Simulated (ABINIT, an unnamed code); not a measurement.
In doubt: one-shot GW on d or f shells is unsure (unnamed code), so the values of those runs are not to be relied on.

CsAuBr3 (I4/mmm), treated twice.

```
Cs Au Br
1.0
    -3.87960    3.87960    5.65395
     3.87960   -3.87960    5.65395
     3.87960    3.87960   -5.65395
Cs Au Br
2 2 6
Cartesian
  0.0000 3.8796 2.8270
  3.8796 0.0000 2.8270
  0.0000 0.0000 0.0000
  0.0000 0.0000 5.6540
  1.7225 1.7225 0.0000
  2.1571 -2.1571 5.6540
  2.1571 2.1571 5.6539
  -2.1571 2.1571 5.6539
  0.0000 0.0000 8.0535
  0.0000 0.0000 3.2544
```

The cell and positions come from the Crystallography Open Database and are kept as given unless a step says otherwise. Spin-orbit coupling is left out unless a run names it.

The first (ABINIT, G0W0 on LDA, norm-conserving files, 2×2×2 mesh, 204 bands, screening to 114.3 eV, Godby-Needs plasmon pole) moved the gap on the mesh from 0.95 eV to 1.71 eV.

**Question.** What gap does the second give (unnamed code, G0W0 on LDA, PAW, 2×2×2 mesh, 204 bands, screening to 114.29 eV, contour deformation)?

1.47 eV, that is −0.24 eV from the first. The starting gaps already differ by −0.08 eV, and the corrections by −0.16 eV.

In the G0W0 run levels were corrected at 2 k points alone, so a gap called «on the mesh» is the least over those, and an edge elsewhere would be missed.

The 2×2×2 mesh is coarse for this cell (its supercell is 16 Å along the shortest edge). The RPA ε∞ on it, from the LDA start, is 3.73 and 28.69; such meshes misread the long-range screening, most where the gap is narrow.

Measured cost of this study's runs, whether or not they are used above (LDA, CsAuBr3, 10 atoms), on shared hosts:

| program | run | k-mesh | cutoff | bands | empty bands | screening cutoff | frequencies | hardware | wall time |
| --- | --- | --- | --- | --- | --- | --- | --- | --- | --- |
| unnamed code | G0W0 | 2×2×2 | 420 eV | – | 155 | 114.3 eV | contour deformation | 4 threads of Intel Xeon Platinum 8488C (Sapphire Rapids) | 22 s |

Each time is that of one step. Some steps read the files of earlier runs, which need not all be listed here.

[Paths, hosts, dates, memory and timing lines, banners, echoed tables and standing remarks are left out of the program output.]

[Logs are printed without paths, hosts, clocks, repeated set-up lines and the standing remarks that a program may print on its own settings, such as how far it seeks lower states.]

[Runs of the session that timed out or met a known fault of the program may be left out.]

[Hosts, paths, dates, database ids (printed as entryN), source tags and the programs' standing remarks are cut or masked in the printed files.]

[G0W0 gaps are taken among the corrected bands and points alone; a level outside them can change the order at an edge.]

[Where the unnamed code stands beside ABINIT at settings called matched, ABINIT's density can come from a denser mesh and the files from another edition; pairs whose starting gaps differed by over 0.03 eV were left out, so agreement reads better than it is.]
